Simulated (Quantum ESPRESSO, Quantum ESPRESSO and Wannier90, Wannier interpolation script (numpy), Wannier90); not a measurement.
# MnPd: intrinsic Hall effects

Aim: the intrinsic anomalous Hall and Nernst conductivities of MnPd, and how far they are converged.

Main program and level: Quantum ESPRESSO and Wannier90; PBE, plane waves, spinors with spin–orbit coupling; Wannier interpolation.

In doubt: a PseudoDojo file used here is known to give poor structures and forces, which bears on pressures, cells, forces and phonons.

## (1) Set-up

The structure is tetragonal, space group P4/mmm (No. 123). The conventional cell has a = 2.877 Å, b = 2.877 Å, c = 3.585 Å, α = 90.00°, β = 90.00°, γ = 90.00°. Nearest to Mn lie 8 Pd at 2.71 Å and 4 Mn at 2.88 Å. Nearest to Pd lie 8 Mn at 2.71 Å and 4 Pd at 2.88 Å. Farther neighbours are not listed.

The cell is taken from the Crystallography Open Database. 

## (2) Self-consistent run

Anomalous and spin Hall currents need spin–orbit coupling here, so the states are spinors from the start. The run fixes the density and the energy scale for the windows of the Wannier step. With the coupling on, the direction of the moments lowers the symmetry and decides which components may be finite.

Starting order: parallel moments, majority spin along (0.00, 0.00, 1.00).

The input, scf.in:

```
&control
  calculation = 'scf', prefix = 'w', outdir = './tmp', pseudo_dir = './pseudo'
/
&system
  ibrav = 0, nat = 2, ntyp = 2
  ecutwfc = 82
  occupations = 'smearing', smearing = 'fd', degauss = 0.003675
  nbnd = 55
  noncolin = .true., lspinorb = .true.
  starting_magnetization(1) = 0.350, angle1(1) = 0.0000, angle2(1) = 0.0000
/
&electrons
  conv_thr = 1e-09, mixing_beta = 0.4, mixing_mode = 'plain', electron_maxstep = 100
/
CELL_PARAMETERS angstrom
 2.87700000 0.00000000 0.00000000
 0.00000000 2.87700000 0.00000000
 0.00000000 0.00000000 3.58500000
ATOMIC_SPECIES
 Mn 1.0 Mn.upf
 Pd 1.0 Pd.upf
ATOMIC_POSITIONS crystal
 Mn 0.00000000 0.00000000 0.00000000
 Pd 0.50000000 0.50000000 0.50000000
K_POINTS automatic
 7 7 6 0 0 0
```

Command:

```console
OMP_NUM_THREADS=1 mpirun -n 4 pw.x -nk 4 -in scf.in > scf.out
```

The log of the run:

```text
[excerpt: banner, timings and solver notes left out]
Program PWSCF v.7.5 starts
     bravais-lattice index     =            0
     lattice parameter (alat)  =       5.4367  a.u.
     unit-cell volume          =     200.2468 (a.u.)^3
     number of atoms/cell      =            2
     number of atomic types    =            2
     number of electrons       =        33.00
     number of Kohn-Sham states=           55
     kinetic-energy cutoff     =      82.0000  Ry
     charge density cutoff     =     328.0000  Ry
     scf convergence threshold =      1.0E-09
     mixing beta               =       0.4000
     number of iterations used =            8  plain     mixing
     Exchange-correlation= PBE
                           (   1   4   3   4   0   0   0)
     Noncollinear calculation with spin-orbit
     celldm(1)=   5.436742  celldm(2)=   0.000000  celldm(3)=   0.000000
     celldm(4)=   0.000000  celldm(5)=   0.000000  celldm(6)=   0.000000
     crystal axes: (cart. coord. in units of alat)
               a(1) = (   1.000000   0.000000   0.000000 )
               a(2) = (   0.000000   1.000000   0.000000 )
               a(3) = (   0.000000   0.000000   1.246090 )
     reciprocal axes: (cart. coord. in units 2 pi/alat)
               b(1) = (  1.000000  0.000000  0.000000 )
               b(2) = (  0.000000  1.000000  0.000000 )
               b(3) = (  0.000000  0.000000  0.802510 )
     PseudoPot. # 1 for Mn read from file:
     ./pseudo/Mn.upf
     Pseudo is Norm-conserving + core correction, Zval = 15.0
     Generated using ONCVPSP code by D. R. Hamann
     PseudoPot. # 2 for Pd read from file:
     ./pseudo/Pd.upf
     Pseudo is Norm-conserving + core correction, Zval = 18.0
     Generated using ONCVPSP code by D. R. Hamann
     atomic species   valence    mass     pseudopotential
     Mn               15.00     1.00000     Mn( 1.00)
     Pd               18.00     1.00000     Pd( 1.00)
     16 Sym. Ops., with inversion, found
   Cartesian axes
     site n.     atom                  positions (alat units)
         1        Mn     tau(   1) = (   0.0000000   0.0000000   0.0000000  )
         2        Pd     tau(   2) = (   0.5000000   0.5000000   0.6230448  )
     number of k points=    40  Fermi-Dirac smearing, width (Ry)=  0.0037
                       cart. coord. in units 2pi/alat
        k(    1) = (   0.0000000   0.0000000   0.0000000), wk =   0.0034014
        k(    2) = (   0.0000000   0.0000000   0.1337517), wk =   0.0068027
[... cut ...]
    15.4613  15.6888  16.0441  16.2082  16.2630  16.4466  16.6164  17.5044
    18.3226  18.5041  19.0845  19.8872  20.3028  20.4699  20.8448  21.8836
    25.0989  26.3693  26.3803  27.2842  27.6184  28.0592  29.4233  29.5422
    30.1162  30.3318  31.4121  31.8141  36.9902  37.6924  37.7375
          k = 0.4286 0.4286 0.2675 (  2515 PWs)   bands (ev):
   -67.2287 -66.9016 -63.5744 -59.6044 -35.9986 -35.8887 -33.0176 -32.5335
   -32.1067 -31.6546 -31.5194 -31.4067 -31.3310 -28.6430 -28.1583 -27.8947
    12.4950  12.8250  12.9011  13.0258  13.2432  13.4628  13.5847  14.5763
    14.6581  14.7595  15.7635  15.8860  16.1181  16.3310  16.4820  16.9517
    17.4832  17.8864  19.8302  20.3770  20.9071  22.4381  22.5091  23.7540
    24.8175  25.2141  25.8049  26.5092  26.7611  27.2642  27.7286  27.8662
    28.1686  28.4549  29.9758  30.5845  39.2461  39.7868  40.3984
          k = 0.4286 0.4286-0.4013 (  2526 PWs)   bands (ev):
   -67.2286 -66.9015 -63.5744 -59.6044 -35.9987 -35.8891 -33.0153 -32.5353
   -32.1059 -31.6568 -31.5202 -31.4102 -31.3296 -28.6447 -28.1602 -27.8955
    12.8049  12.9927  13.0842  13.2730  13.3888  13.5703  13.7477  14.1193
    14.1384  15.5644  15.5700  15.8669  16.1017  16.2564  16.3929  16.4670
    16.8057  17.7003  19.7853  20.3904  22.6822  22.8505  23.9885  24.1043
    24.8235  24.8723  25.3311  25.8958  25.9627  26.8259  26.9547  27.1082
    27.4733  28.7015  28.8047  29.2236  42.0357  42.4766  43.0673
     the Fermi energy is    17.5058 ev
!    total energy              =    -488.79728352 Ry
     estimated scf accuracy    <          5.9E-10 Ry
     smearing contrib. (-TS)   =      -0.00054252 Ry
     internal energy E=F+TS    =    -488.79674100 Ry
     The total energy is F=E-TS. E is the sum of the following terms:
     one-electron contribution =    -177.88817534 Ry
     hartree contribution      =     108.31414224 Ry
     xc contribution           =     -79.07918987 Ry
     ewald contribution        =    -340.14351803 Ry
     total magnetization       =     0.00    -0.00     4.39 Bohr mag/cell
     absolute magnetization    =     4.49 Bohr mag/cell
     convergence has been achieved in  13 iterations
     XML data file, charge density, pseudopotentials, collected wavefunctions
     Called by init_run:
     Called by electrons:
     Called by c_bands:
     Called by *egterg:
     Called by h_psi:
                                        0.00s GPU  (     476 calls)
     General routines
     Parallel routines
=------------------------------------------------------------------------------=
   JOB DONE.
=------------------------------------------------------------------------------=
=------------------------------------------------------------------------------=
   JOB DONE.
=------------------------------------------------------------------------------=
```

Wall time 36 s (4 MPI ranks of Intel Xeon Platinum 8375C at 2.90GHz (Ice Lake), shared host); 2.4 min of CPU time.

Read from the output:

- Fermi energy: 17.51 eV
- magnetization: 0, 0, 4.39 μB
- absolute magnetization: 4.49 μB

Spin moment in the sphere by atom:

| atom | x (μB) | y (μB) | z (μB) | size |
| --- | --- | --- | --- | --- |
| Mn1 | 0.00 | 0.00 | 3.94 | 3.94 |
| Pd2 | 0.00 | 0.00 | 0.35 | 0.35 |

The run ends ferromagnetic, in the typed pattern.

## (3) Reference path

A path that lies mostly off the mesh serves as the test of the interpolation.

The input, bands.in:

```
&control
  calculation = 'bands', prefix = 'w', outdir = './tmp', pseudo_dir = './pseudo', verbosity = 'low'
/
&system
  ibrav = 0, nat = 2, ntyp = 2
  ecutwfc = 82
  occupations = 'smearing', smearing = 'fd', degauss = 0.003675
  nbnd = 55
  noncolin = .true., lspinorb = .true.
  starting_magnetization(1) = 0.350, angle1(1) = 0.0000, angle2(1) = 0.0000
/
&electrons
  conv_thr = 1e-09, mixing_beta = 0.4, mixing_mode = 'plain', electron_maxstep = 100, diago_full_acc = .true.
/
CELL_PARAMETERS angstrom
 2.87700000 0.00000000 0.00000000
 0.00000000 2.87700000 0.00000000
 0.00000000 0.00000000 3.58500000
ATOMIC_SPECIES
 Mn 1.0 Mn.upf
 Pd 1.0 Pd.upf
ATOMIC_POSITIONS crystal
 Mn 0.00000000 0.00000000 0.00000000
 Pd 0.50000000 0.50000000 0.50000000
K_POINTS crystal_b
6
 0.00000000 0.00000000 0.00000000 10
 0.00000000 0.50000000 0.00000000 10
 0.50000000 0.50000000 0.00000000 10
 0.00000000 0.00000000 0.00000000 10
 0.00000000 0.00000000 0.50000000 10
 0.00000000 0.50000000 0.50000000 10
```

Command:

```console
OMP_NUM_THREADS=1 mpirun -n 4 pw.x -nk 4 -in bands.in > bands.out
```

The log of the run:

```text
[excerpt: banner, timings and solver notes left out]
[banner, memory and clock lines left out]
     bravais-lattice index     =            0
     lattice parameter (alat)  =       5.4367  a.u.
     unit-cell volume          =     200.2468 (a.u.)^3
     number of atoms/cell      =            2
     number of atomic types    =            2
     number of electrons       =        33.00
     number of Kohn-Sham states=           55
     kinetic-energy cutoff     =      82.0000  Ry
     charge density cutoff     =     328.0000  Ry
     Exchange-correlation= PBE
[...]
-67.2377 -66.9107 -63.5811 -59.6118 -35.9740 -35.8678 -32.9906 -32.5552
   -32.0792 -31.5920 -31.5003 -31.3942 -31.2612 -28.6075 -28.1606 -27.8487
    11.7203  12.2141  12.4106  13.0179  13.8337  13.8570  14.5775  14.6659
    14.8672  15.0041  15.4678  16.1174  16.3547  16.7658  16.7674  16.9984
    17.3800  17.5479  17.7150  17.9397  18.4709  19.7893  20.0426  20.2099
    22.8733  23.0717  24.4215  24.6688  33.3449  33.5205  33.5567  33.6338
    34.8184  36.1232  37.2042  37.3079  39.2254  39.5615  39.7973
     XML data file, pseudopotentials, collected wavefunctions
                                        0.00s GPU  (     465 calls)
                                        0.00s GPU  (     465 calls)
```

Wall time 21 s (4 MPI ranks).

## (4) States on the Wannier mesh

This interface needs every point of a uniform mesh, without symmetry, and many empty states for the outer window.

The input, nscf.in:

```
&control
  calculation = 'nscf', prefix = 'w', outdir = './tmp', pseudo_dir = './pseudo', verbosity = 'low'
/
&system
  ibrav = 0, nat = 2, ntyp = 2
  ecutwfc = 82
  occupations = 'smearing', smearing = 'fd', degauss = 0.003675
  nbnd = 90
  noncolin = .true., lspinorb = .true.
  starting_magnetization(1) = 0.350, angle1(1) = 0.0000, angle2(1) = 0.0000
  nosym = .true., noinv = .true.
/
&electrons
  conv_thr = 1e-09, mixing_beta = 0.4, mixing_mode = 'plain', electron_maxstep = 100, diago_full_acc = .true.
/
CELL_PARAMETERS angstrom
 2.87700000 0.00000000 0.00000000
 0.00000000 2.87700000 0.00000000
 0.00000000 0.00000000 3.58500000
ATOMIC_SPECIES
 Mn 1.0 Mn.upf
 Pd 1.0 Pd.upf
ATOMIC_POSITIONS crystal
 Mn 0.00000000 0.00000000 0.00000000
 Pd 0.50000000 0.50000000 0.50000000
K_POINTS crystal
100
 0.0000000000 0.0000000000 0.0000000000 0.01000000
 0.0000000000 0.0000000000 0.2500000000 0.01000000
 0.0000000000 0.0000000000 0.5000000000 0.01000000
 ... (the rest of the uniform mesh)
```

Command:

```console
OMP_NUM_THREADS=1 mpirun -n 4 pw.x -nk 4 -in nscf.in > nscf.out
```

The log of the run:

```text
[excerpt: banner, timings and solver notes left out]
[banner, memory and clock lines left out]
     bravais-lattice index     =            0
     lattice parameter (alat)  =       5.4367  a.u.
     unit-cell volume          =     200.2468 (a.u.)^3
     number of atoms/cell      =            2
     number of atomic types    =            2
     number of electrons       =        33.00
     number of Kohn-Sham states=           90
     kinetic-energy cutoff     =      82.0000  Ry
     charge density cutoff     =     328.0000  Ry
[...]
new r_m :   0.3888 (alat units)  2.1136 (a.u.) for type    2
     The potential is recalculated from file :
     ./tmp/w.save/charge-density
     Starting wfcs are   38 randomized atomic wfcs +   52 random wfcs
     Band Structure Calculation
     End of band structure calculation
     Number of k-points >= 100: set verbosity='high' to print the bands.
     the Fermi energy is    17.4470 ev
     (compare with:    17.5058 eV, computed in scf)
     XML data file, pseudopotentials, collected wavefunctions
                                        0.00s GPU  (     948 calls)
                                        0.00s GPU  (     948 calls)
```

Run time: 87 s. Hardware: 4 MPI ranks.

## (5) The interface to Wannier90

Overlaps between neighbouring points give spreads and the position operator; the spin matrices serve the spin current.

The input, pw2wan.in:

```
&inputpp
  outdir = './tmp', prefix = 'w', seedname = 'w'
  write_mmn = .true., write_amn = .true., write_spn = .true., spn_formatted = .true.
/
```

Command:

```console
OMP_NUM_THREADS=1 mpirun -n 4 pw2wannier90.x -in pw2wan.in > pw2wannier90.out
```

The log of the run:

```text
[excerpt: banner, timings and solver notes left out]
[banner, memory and clock lines left out]
     Reading nscf_save data
     ./tmp/w.save/
     IMPORTANT: XC functional enforced from input :
     Exchange-correlation= PBE
                           (   1   4   3   4   0   0   0)
     Any further DFT definition will be discarded
     Please, verify this is what you really want
     Reading collected, re-writing distributed wavefunctions
      Spin CASE ( non-collinear )
  Wannier mode is: standalone
  -----------------
  *** Reading nnkp
  -----------------
[...]
0.000000    0.000000    0.000000  1  1  1    1.000000
[... cut ...]
  *** Compute  A projections
  Number of local k points =      100
  AMN calculated
  ---------------
  *** Compute  M
  ---------------
  Number of local k points =      100
  MMN calculated
  ------------------
  *** Compute  Spin
  ------------------
  Number of local k points =      100
  SPIN calculated
  *** Orbital terms are not computed
  *** SHC terms are not computed
  ----------------
  *** Write bands
  ----------------
  *** Plot info is not printed
  *** Parity info is not printed
  ------------
  *** Stop pp
  ------------
     Internal routines:
     Internal routines:
```

Run time: 27 s. Hardware: 4 MPI ranks; 1.8 min of CPU time.

## (6) Wannier90

The subspace is chosen for smoothness across the zone with the frozen states kept; with no localisation steps the functions are the projections of the trial orbitals on that subspace.

The input, w.win:

```
num_wann = 36
num_bands = 74
exclude_bands = 1-16
dis_win_max = 61.93
dis_froz_max = 20.51
dis_num_iter = 100
dis_conv_tol = 1e-7
dis_mix_ratio = 0.8
num_iter = 0
conv_tol = 1e-6
conv_window = 4
num_print_cycles = 50
guiding_centres = true
spinors = true
spn_formatted = true
write_u_matrices = true
begin projections
f=0.000000,0.000000,0.000000:s;p;d
f=0.500000,0.500000,0.500000:s;p;d
end projections
begin unit_cell_cart
ang
 2.87700000 0.00000000 0.00000000
 0.00000000 2.87700000 0.00000000
 0.00000000 0.00000000 3.58500000
end unit_cell_cart
begin atoms_frac
Mn 0.00000000 0.00000000 0.00000000
Pd 0.50000000 0.50000000 0.50000000
end atoms_frac
mp_grid = 5 5 4
begin kpoints
 0.0000000000 0.0000000000 0.0000000000
 0.0000000000 0.0000000000 0.2500000000
 0.0000000000 0.0000000000 0.5000000000
 ... (the rest of the uniform mesh)
end kpoints
```

Command:

```console
OMP_NUM_THREADS=1 mpirun -n 4 wannier90.x w > wannier90.out
```

The log of the run:

```text
[excerpt: banners, tables of k-points and intermediate centres left out]
                                    SYSTEM
                                    ------
                              Lattice Vectors (Ang)
                    a_1     2.877000   0.000000   0.000000
                    a_2     0.000000   2.877000   0.000000
                    a_3     0.000000   0.000000   3.585000
                   Unit Cell Volume:      29.67351  (Ang^3)
                        Reciprocal-Space Vectors (Ang^-1)
                    b_1     2.183936   0.000000   0.000000
                    b_2     0.000000   2.183936   0.000000
                    b_3     0.000000   0.000000   1.752632
 *----------------------------------------------------------------------------*
 |   Site       Fractional Coordinate          Cartesian Coordinate (Ang)     |
 +----------------------------------------------------------------------------+
 | mn   1   0.00000   0.00000   0.00000   |    0.00000   0.00000   0.00000    |
 | pd   1   0.50000   0.50000   0.50000   |    1.43850   1.43850   1.79250    |
 *----------------------------------------------------------------------------*
                                ------------
                                K-POINT GRID
                                ------------
             Grid size =  5 x  5 x  4      Total points =  100
 *---------------------------------- MAIN ------------------------------------*
 |  Number of Wannier Functions               :                36             |
 |  Number of Objective Wannier Functions     :                36             |
 |  Number of input Bloch states              :                74             |
[... cut ...]
  WF centre and spread    4  (  0.000000,  0.000000, -0.000000 )     1.79852700
  WF centre and spread    5  ( -0.000000, -0.000000,  0.000000 )     1.63205118
  WF centre and spread    6  ( -0.000000, -0.000000,  0.000000 )     1.71894597
  WF centre and spread    7  ( -0.000000,  0.000000,  0.000000 )     1.63205118
  WF centre and spread    8  ( -0.000000, -0.000000, -0.000000 )     1.71894597
  WF centre and spread    9  ( -0.000000,  0.000000,  0.000000 )     0.56162154
  WF centre and spread   10  (  0.000000, -0.000000, -0.000000 )     0.68371250
  WF centre and spread   11  (  0.000000, -0.000000, -0.000000 )     0.56032473
  WF centre and spread   12  (  0.000000,  0.000000,  0.000000 )     0.62114029
  WF centre and spread   13  ( -0.000000, -0.000000,  0.000000 )     0.56032473
  WF centre and spread   14  ( -0.000000, -0.000000, -0.000000 )     0.62114029
  WF centre and spread   15  (  0.000000,  0.000000, -0.000000 )     0.56088952
  WF centre and spread   16  ( -0.000000, -0.000000, -0.000000 )     0.64866710
  WF centre and spread   17  ( -0.000000, -0.000000,  0.000000 )     0.56817065
  WF centre and spread   18  ( -0.000000, -0.000000,  0.000000 )     0.63440568
  WF centre and spread   19  (  1.438500,  1.438500,  1.792500 )     1.89001483
  WF centre and spread   20  (  1.438500,  1.438500,  1.792500 )     1.87392907
  WF centre and spread   21  (  1.438500,  1.438500,  1.792500 )     1.98557380
  WF centre and spread   22  (  1.438500,  1.438500,  1.792500 )     1.97864560
  WF centre and spread   23  (  1.438500,  1.438500,  1.792500 )     1.88395356
  WF centre and spread   24  (  1.438500,  1.438500,  1.792500 )     1.87155404
  WF centre and spread   25  (  1.438500,  1.438500,  1.792500 )     1.88395356
  WF centre and spread   26  (  1.438500,  1.438500,  1.792500 )     1.87155404
  WF centre and spread   27  (  1.438500,  1.438500,  1.792500 )     0.72908509
  WF centre and spread   28  (  1.438500,  1.438500,  1.792500 )     0.73069700
  WF centre and spread   29  (  1.438500,  1.438500,  1.792500 )     0.71294955
  WF centre and spread   30  (  1.438500,  1.438500,  1.792500 )     0.70823345
  WF centre and spread   31  (  1.438500,  1.438500,  1.792500 )     0.71294955
  WF centre and spread   32  (  1.438500,  1.438500,  1.792500 )     0.70823345
  WF centre and spread   33  (  1.438500,  1.438500,  1.792500 )     0.70669222
  WF centre and spread   34  (  1.438500,  1.438500,  1.792500 )     0.71164019
  WF centre and spread   35  (  1.438500,  1.438500,  1.792500 )     0.72056193
  WF centre and spread   36  (  1.438500,  1.438500,  1.792500 )     0.71838213
  Sum of centres and spreads ( 25.893000, 25.893000, 32.265000 )    42.03134249
         Spreads (Ang^2)       Omega I      =    23.872883578
        ================       Omega D      =     0.000044388
                               Omega OD     =    18.158414528
    Final Spread (Ang^2)       Omega Total  =    42.031342493
 Writing checkpoint file w.chk... done
 *---------------------------------------------------------------------------*
 |                               PLOTTING                                    |
 *---------------------------------------------------------------------------*
 *===========================================================================*
 *===========================================================================*
 All done: wannier90 exiting
```

This step gave:

```
gauge-invariant spread : 23.87 Å²
diagonal spread        : 4.44e-5 Å²
off-diagonal spread    : 18.16 Å²
total spread           : 42.03 Å²
```

(Part 1 of 3 ends here.)

[Logs and program files are shortened in this print: banners, set-up blocks, solver, clock and traceback lines can be left out without a mark of their own.]

[Logs are printed without paths, hosts, clocks, repeated set-up lines and the standing remarks that a program may print on its own settings, such as how far it seeks lower states.]

[Hosts, paths, dates, database ids (printed as entryN), source tags and the programs' standing remarks are cut or masked in the printed files.]

[Where a cell is said to come from a database of computed structures, the database is the Materials Project.]

[Lattice constants of own cells that a recipe calls measured were typed without a cited source.]
